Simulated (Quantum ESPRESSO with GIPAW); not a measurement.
# From a shielding tensor to span, skew and asymmetry: 17O in Ba3V2O8 (Gurimite)

A GIPAW calculation (PBEsol, plane-wave PAW, Quantum ESPRESSO with GIPAW in a patched development version; no macroscopic shape term) gives this shielding tensor, in ppm and Cartesian axes, for one O site of Ba3V2O8 (Gurimite) (atom 6; non-bridging on V; 5 neighbours; site symmetry m):

```
   -483.37        0.00        0.00
      0.00     -106.69     -166.46
      0.00     -175.32     -492.84
```

The cell is the R-3m form of a database entry, atoms relaxed, static and at 0 K, with no spin-orbit coupling beside its heavy atoms.

**Task.** Find the isotropic shielding, the principal values, span and skew, and the reduced anisotropy and asymmetry.

1. The isotropic value is a third of the trace: (-483.37 − 106.69 − 492.84) / 3 = -361.0 ppm.

2. Line positions depend to first order on the symmetric part alone, (σ + σᵀ)/2. The antisymmetric part, at most 4.4 ppm here, drops out. Less the isotropic value, the symmetric part is

```
   -122.40        0.00        0.00
      0.00      254.28     -170.89
      0.00     -170.89     -131.87
```

3. For this traceless matrix D, let p = tr(D²)/6 = 25906 and q = det(D)/2 = 3839530. With φ = arccos(q / p^(3/2)) / 3 = 7.65°, the eigenvalues are 2√p cos(φ + 120°·m): 319.0, -122.4 and -196.6. So σ11 = -557.6, σ22 = -483.4 and σ33 = -41.9 ppm.

4. Span Ω = σ33 − σ11 = 515.7 ppm. Skew κ = 3(σ_iso − σ22)/Ω = 0.71.

5. In the Haeberlen order, zz is the value farthest from σ_iso (-41.9), yy the nearest (-483.4). The reduced anisotropy is σ_zz − σ_iso = 319.0 ppm and η = (σ_yy − σ_xx)/(σ_zz − σ_iso) = 0.23.

6. From the shielding alone, a static powder pattern of a rigid site is 515.7 ppm wide, with its peak 441.4 ppm from the most shielded edge; the quadrupolar coupling of this nucleus reshapes it and can swamp it.

Wall times in the study that this comes from, which may hold more runs than are used here (PBEsol, Ba3V2O8, 13 atoms, k-mesh 4×4×4, cutoff 55 Ry), all on 4 MPI ranks of Arm Neoverse V1, shared host:

| program | run | wall time |
| --- | --- | --- |
| Quantum ESPRESSO's pw.x | SCF | 8.9 min |
| Quantum ESPRESSO's gipaw.x | NMR shieldings | 58 min |

Each time is that of one step. Some steps read the files of earlier runs, which need not all be listed here.

[Banner, clock, file and message-heading lines were taken out of the pw.x and gipaw.x logs.]

[Logs are printed without paths, hosts, clocks, repeated set-up lines and the standing remarks that a program may print on its own settings, such as how far it seeks lower states.]

[Hosts, paths, dates, database ids (printed as entryN), source tags and the programs' standing remarks are cut or masked in the printed files.]

[This study's Quantum ESPRESSO runs used a patched development version (8.0dev).]
